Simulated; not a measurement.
An input for the program (YF3 (Pnma)):

```yaml
crystal:
  lattice:
    - [6.3537, 0.0, 0.0]
    - [0.0, 6.8545, 0.0]
    - [0.0, 0.0, 4.3953]
  atoms:
    - { symbol: "Y", position: [0.3673, 0.25, 0.0591] }
    - { symbol: "Y", position: [0.1327, 0.75, 0.5591] }
    - { symbol: "Y", position: [0.8673, 0.25, 0.4409] }
    - { symbol: "Y", position: [0.6327, 0.75, 0.9409] }
    - { symbol: F, position: [0.5227, 0.25, 0.591] }
    - { symbol: F, position: [0.9773, 0.75, 0.091] }
    - { symbol: F, position: [0.0227, 0.25, 0.909] }
    - { symbol: F, position: [0.4773, 0.75, 0.409] }
    - { symbol: F, position: [0.1652, 0.0643, 0.3755] }
    - { symbol: F, position: [0.3348, 0.9357, 0.8755] }
    - { symbol: F, position: [0.6652, 0.4357, 0.1245] }
    - { symbol: F, position: [0.8348, 0.5643, 0.6245] }
    - { symbol: F, position: [0.8348, 0.9357, 0.6245] }
    - { symbol: F, position: [0.6652, 0.0643, 0.1245] }
    - { symbol: F, position: [0.3348, 0.5643, 0.8755] }
    - { symbol: F, position: [0.1652, 0.4357, 0.3755] }
kpoints:
  mp_grid: { grid: [2, 2, 4] }
hamiltonian:
  xc: lda
scf:
  occupations: { method: fixed }
gw:
  n_empty_bands: 798
  ecut_chi: 150.0
  qp_bands: [v4, c4]
  qp_kpoints: band_edges
  screening: { model: contour_deformation }
```

```sh
dft run input.yaml --threads 3 --pin off --max-ram 64512MiB --backend cuda --events-out ev --progress --plain --runs-dir out --devices 1 --max-vram 24GiB  # rebuilt from the run's record
```

**Question.** How long will it take on 1 × NVIDIA H100 80GB HBM3 (shared by 3 runs) with 3 threads of AMD EPYC 7R13 (Zen 3), shared host, and how much memory?

It took 27 s; on shared hardware allow 14 s to 54 s. Peak host memory was 2.5 GiB. The sizes that set the cost: 3753 plane waves a state, 12 irreducible k points, 862 bands summed, 793 plane waves in the screening and 7 SCF cycles.

The screening grows as filled bands × empty bands × pairs of k points, times the square of the screening basis for the matrix.

[Paths, hosts, dates, memory and timing lines, banners, echoed tables and standing remarks are left out of the program output.]

[Logs are printed without paths, hosts, clocks, repeated set-up lines and the standing remarks that a program may print on its own settings, such as how far it seeks lower states.]

[Runs of the session that timed out or met a known fault of the program may be left out.]

[Cells called generated may have been cut or substituted from an entry of the Crystallography Open Database or the Materials Project.]

[Hosts, paths, dates, database ids (printed as entryN), source tags and the programs' standing remarks are cut or masked in the printed files.]
